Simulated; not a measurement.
# Sn_Ga in GaN (P6_3mc), charge 0, part 2 of 2

Wanted: the geometry of Sn_Ga at charge 0 in GaN (P6_3mc), and the states that it brings. We take a cell of 72 host atoms with 1 Ga taken out and 1 Sn put in.

Plane-wave PAW DFT, r2SCAN; relaxation and single points of a defect supercell.

So far: Starting point; Geometry, r2SCAN.

## (3) Single point on the relaxed structure

Level of this step: plane-wave PAW DFT, r2SCAN; single point of a neutral defect supercell on the structure relaxed with r2SCAN; PAW set soft_1.

Defect states can disperse in a cell of this size, so the energy is taken again at a 2×2×2 shifted mesh, on the relaxed structure. This run also reports how far each state near the gap is spread, and the spin density at the nuclei.

The sampling is now a 2×2×2 shifted mesh.

The input, q0_M1.point/input.yaml:

```yaml
crystal:
  checkpoint: "../q0_M1.relax.run"
  host: checkpoint
basis:
  ecutwfc: 500
  xc_grid: 2
hamiltonian:
  xc: r2scan
  pseudopotentials: { kind: paw, paw: { folder: soft_1 } }
kpoints:
  mp_grid: { grid: [2, 2, 2], shift: [0.5, 0.5, 0.5] }
magnetization:
  spin_polarized: true
  initial_magnetization: 1
  spin_locking: { lock_magnetization: hard }
scf:
  occupations: { method: fermi_dirac, width: 0.01 }
  max_iter: 80
output:
  forces: true
  eigenvalues: true
  charged_corrections:
    epsilon: [5.83, 5.83, 6.02]
    static_epsilon: [10.1, 10.1, 11.19]
    defect_position: [0.444444, 0.555556, 0.499553]
  eigenstates: { localisation: true }
  populations: true
  efg: {}
checkpoint:
  read: "../q0_M1.relax.run"
  write: "../q0_M1.point.run"
  compress: false
  write_wavefunctions: false
  write_every: 100000
```

Command:

```bash
$ dft run input.yaml --threads 8 --pin off --max-ram 15073MiB --backend cpu --events-out ev --progress --plain --runs-dir out
```

Numbers of over 12 decimals in the logs are rounded to 6 here.

The log of the run:

```text
[...]
crystal.checkpoint: the structure is that of <dir>, a `relax` run, at its step 6: its result, under r2scan at a charge of 0 e; 72 atoms read, 0 with a starting moment; crystal.structure_sha256 for this input is
Sn: output.efg is read without spin–orbit coupling, which moves field gradients at and beside such atoms by some per cent and up to a factor of two; PAW files take it under magnetization.noncollinear and magnetization.spin_orbit
[...]
Crystal: 72 atoms, lattice volume = 818.845 Å³
Basis set: ecut = 500 eV, 20899 PW (Γ), exchange–correlation on 144×144×160 points (8 copies of the dense FFT grid, shifted against one another)
Bands: 397, of which v1, the nominal top of the filled ones, is band 325 counted from 1 (324 counted from 0)
Symmetry: 1 space group operations
[...]
k-points: 4 of 8 (time reversal used)
[...]
Stability of the state it starts from, as read at its close in the collinear treatment: not read, because the mixer in use, unlike msr1, does not test its closes by its own steps (another_mixer); its run was given moments
Starting moments: Σ|m| = 1 μB on 72 of 72 sites; this step starts from the density that it was given
[...]
SCF iter  12: F=-152594.884236 eV  HF=-152594.884236 eV  |F-HF|=1.02e-9  |Δ(HF+E_count)|=  5.53e-10  Δρ=5.64e-7 (↑5.43e-7 ↓5.64e-7)  dr2=4.68e-9  dr2_τ=5.20e-11  dr2_m=1.31e-10  M=1.000 μB ∫|m|=1.103 μB  ethr=3.34e-12  ⟨swp⟩=3.0  Hψ=7893  notcnv=0
SCF 1 converged in 12 iterations: F = -152594.884236 eV  dr2 = 4.68e-9
[...]
this state was not tested for a lower state beside it, because the mixer in use, unlike msr1, does not test its closes by its own steps (another_mixer; see scf.mixing.algorithm and scf.lower_state_search)
SCF converged after 12 iterations
Magnetization: 1.0000 μB (325.0000 up, 324.0000 down)
Absolute magnetization: 1.0878 μB (∫|ρ↑−ρ↓|, with the PAW one-centre terms)
[...]
Per-site moments (μB) at R_I (Å): [(0.000455877, 0.800518), (0.000725444, 0.794736), (0.00918006, 0.801584), [... 69 left out ...]
Free energy (F): -152594.884236 eV
[...]
Internal energy: -152594.884236 eV  (E = F + TS)
E sigma→0 (E₀):  -152594.884236 eV
Fermi energy:    12.801333 (↑ 13.156601, ↓ 11.132200) eV
[...]
--- Forces (eV/Å), atoms counted from 1 ---
  atom   1  Ga    -0.01848703    -0.00743123    -0.01314073
  atom   2  Ga    -0.02889027    -0.09318664     0.01766108
  [... 8 atoms left out ...]
  atom  11  N      0.20817872     0.15628566     0.13050145
  [... 14 atoms left out ...]
  atom  26  Ga     0.01982605    -0.08040124     0.01703939
  [... 7 atoms left out ...]
  atom  34  Sn     0.00344352     0.00415334    -0.04043694
  atom  35  N     -0.17820758     0.09681084     0.15000487
  [... 4 atoms left out ...]
  atom  40  N      0.02045800     0.00599385    -0.36912064
  [... 1 atom left out ...]
  atom  42  Ga    -0.03638707     0.03175679     0.01527081
  atom  43  N     -0.02618556    -0.25341404     0.13766672
  [... 14 atoms left out ...]
  atom  58  Ga     0.08549539     0.02912551     0.01789089
  [... 7 atoms left out ...]
  atom  66  Ga     0.07307863     0.06610939     0.01775712
  [... 6 atoms left out ...]
  max |Σ_I F_I| component: 2.14e-3 eV/Å
--- PAW observables at the nuclei: V_zz in 10²¹ V/m², potentials from the cell's mean, atoms counted from 1 ---
  [... 2 lines on atoms farther from the defect left out ...]
  atom   2  Ga V_zz =    -1.362910   η = 0.0842   by run symmetry: allowed
            electrostatic potential = -4135.466235 V   contact ρ = 191345.219994 e/Å³   contact ρ_s (e/Å³): all electrons +0.300511, valence +0.297015
  [... 16 lines on atoms farther from the defect left out ...]
  atom  11  N  V_zz =    +0.560089   η = 0.0187   by run symmetry: allowed
[...]
atom  26  Ga V_zz =    -1.382339   η = 0.1073   by run symmetry: allowed
[...]
atom  34  Sn V_zz =    +1.130562   η = 0.1813   by run symmetry: allowed
[...]
atom  35  N  V_zz =    +0.619155   η = 0.0338   by run symmetry: allowed
[...]
atom  40  N  V_zz =    +0.412375   η = 0.0316   by run symmetry: allowed
[...]
atom  42  Ga V_zz =    -1.489796   η = 0.1226   by run symmetry: allowed
[...]
atom  43  N  V_zz =    +0.564648   η = 0.0235   by run symmetry: allowed
[...]
atom  58  Ga V_zz =    -1.370414   η = 0.1100   by run symmetry: allowed
[...]
atom  66  Ga V_zz =    -1.361152   η = 0.0985   by run symmetry: allowed
[...]
--- Band table (eV; the first three rows and the last of 8) ---
[...]
[... further k-points left out ...]
--- Löwdin populations: 72 sites ---
  site symbol       q [e]    m [muB]
     0     Ga     12.1499     0.0020
     1     Ga     12.1721     0.0092
  [... 8 atoms left out ...]
    10      N      5.8543     0.0842
  [... 14 atoms left out ...]
    25     Ga     12.1716     0.0088
  [... 7 atoms left out ...]
    33     Sn     12.6273     0.1456
    34      N      5.8547     0.0843
  [... 4 atoms left out ...]
    39      N      5.8546     0.1280
  [... 1 atom left out ...]
    41     Ga     12.1714     0.0090
    42      N      5.8543     0.0843
  [... 14 atoms left out ...]
    57     Ga     12.1715     0.0087
  [... 7 atoms left out ...]
    65     Ga     12.1723     0.0092
  [... 6 atoms left out ...]
  spilling = 0.001787 (of n_electrons = 649.000000)
```

Run time: 4.5 min. Hardware: 8 threads of Arm Neoverse V1, shared host; peak memory 9.9 GiB.

Under r2SCAN at a 2×2×2 shifted mesh the largest force component on this structure is 0.37 eV/Å, so it isn't at rest in these settings.

States next to the filling edge at the first k-point, on the run's own zero (eigenstates.tsv). The participation number counts the atoms that a state is spread over, of 72; bands count from 0.

```csv
spin,band,energy (eV),occupation,participation,largest share on,share
down,318,9.006,1.00,39.8,N39,0.04
down,319,9.013,1.00,41.5,N44,0.04
down,320,9.072,1.00,43.4,N60,0.04
down,321,9.083,1.00,45.9,N15,0.04
down,322,9.304,1.00,48.1,N56,0.03
down,323,9.350,1.00,47.7,N31,0.03
down,324,13.235,0.00,23.4,Sn34,0.13
down,325,13.831,0.00,36.8,Sn34,0.10
down,326,14.274,0.00,59.3,N19,0.03
down,327,14.369,0.00,53.1,Sn34,0.05
down,328,14.514,0.00,65.8,Sn34,0.03
up,319,8.993,1.00,41.9,N44,0.05
up,320,9.048,1.00,45.5,N60,0.04
up,321,9.056,1.00,43.3,N19,0.04
up,322,9.279,1.00,47.4,N56,0.03
up,323,9.325,1.00,46.9,N55,0.03
up,324,12.876,1.00,12.0,Sn34,0.20
up,325,13.690,0.00,55.6,Sn34,0.06
up,326,14.203,0.00,53.0,Sn34,0.05
up,327,14.277,0.00,47.6,Sn34,0.07
up,328,14.460,0.00,63.2,Sn34,0.04
up,329,14.594,0.00,63.5,Sn34,0.03
```

Löwdin populations of the atoms near the centre, and their excess over far atoms of the same element, which can also hold differences between inequivalent host sites (the log counts sites from 0):

```csv
atom,distance from the centre (Å),electrons,excess
Sn34,0.02,12.627,-
N35,2.09,5.855,0.033
N43,2.10,5.854,0.033
N11,2.10,5.854,0.033
N40,2.16,5.855,0.033
Ga58,3.21,12.171,0.020
Ga26,3.21,12.172,0.020
Ga66,3.21,12.172,0.021
```

The largest moments in the atoms' spheres: N40 0.11, N43 0.07, N11 0.07, N35 0.07, Sn34 0.05, N51 0.01 μB.

Contact couplings A = (2/3) μ0 ge μB gN μN ρs / (2S h), for each element's most abundant magnetic isotope:

```csv
atom,isotope,distance from the centre (Å),contact spin density (e/Å³),A (MHz)
Sn34,119Sn,0.02,32.5,-8067.4
N40,14N,2.16,2.01,96.3
N35,14N,2.09,1.49,71.4
N43,14N,2.10,1.43,68.7
N11,14N,2.10,1.43,68.5
Ga33,69Ga,3.25,0.392,62.4
Ga61,69Ga,5.51,0.371,59.2
Ga29,69Ga,5.51,0.370,59.0
Ga41,69Ga,3.25,0.365,58.1
Ga9,69Ga,3.25,0.364,58.0
```

From the caveats of place-levels on the r2SCAN run of this state at a 2×2×2 shifted mesh, each cut to its opening words:

- charge 0 (1 μB): a band-filling correction moves a carrier to the host's band edge, which changes its energy by -0.491 eV
- charge 0 (1 μB): its displacements don't fall off away from the defect: farther atoms stand 0.013 Å off the host's places
- charge 0 (1 μB): its moments are held at its close (magnetization.spin_locking), by a field of 0.075 eV a Bohr magneton, and its energy and levels are of the state that this [...]
- charge 0 (1 μB): flagged: stability check not made

## (4) Outcome

| Quantity | Value |
| --- | --- |
| charge | 0 |
| total moment | 1.00 μB, locked in the input |
| energy gained in the first finished relaxation of this state as set up | 2.70 eV, from the randomly displaced start |
| largest displacement from the ideal sites | 0.22 Å |
| neighbours of Sn34 | N 2.10, N 2.10, N 2.10, N 2.14, Ga 3.21, Ga 3.21, Ga 3.21, Ga 3.21, Ga 3.21, Ga 3.21, Ga 3.22, Ga 3.22, Ga 3.22, N 3.26 Å |
| move of Sn34 off its site | 0.03 Å |
| states at the filling edge | highest filled above lowest empty |
| largest moment in an atom's sphere | 0.11 μB on N40 |

What this shows: At charge 0 the cell relaxes by 2.70 eV from its start (a figure that depends in part on that start) in its first finished relaxation; after the last one (r2SCAN) atoms stand up to 0.22 Å from the ideal sites. place-levels (r2SCAN) holds charge 0 at 1 μB, and puts (+1/0) at 2.61 eV (with band filling) and (0/−1) at 3.86 eV (with band filling) above the valence top, with a gap of 2.35 eV. The energy fell by 2.697 eV from the randomly displaced start; against the sites as typed, N40 ends farthest off, by 0.22 Å, once the mean shift is taken out. Under r2SCAN at a 2×2×2 shifted mesh, the highest filled level lies above the lowest empty one, over k-points or spin channels, under a smearing of 0.01 eV. Under r2SCAN at a 2×2×2 shifted mesh, the place-levels run that reads this state adds a band-filling term of -0.49 eV, which it does where it finds carriers beyond a band edge of the host. Under r2SCAN the spin or a carrier reads as spread out; as far as it is, those hyperfine couplings shrink as the cell grows and aren't those of a centre alone. What this leaves open: r2SCAN makes the gap too small and tends to spread out bound carriers; spin–orbit coupling, which can matter with heavy atoms, is left out; force components of up to 0.37 eV/Å remain in a run at the final settings.

[Logs are printed without paths, hosts, clocks, repeated set-up lines and the standing remarks that a program may print on its own settings, such as how far it seeks lower states.]

[Hosts, paths, dates, database ids (printed as entryN), source tags and the programs' standing remarks are cut or masked in the printed files.]

[A defect's name tells the site on which it was built; relaxed atoms can leave that site.]

[For some hosts the program warned that the k-mesh of the response run may be too coarse for force constants and the static dielectric constant; such warnings are not shown here.]
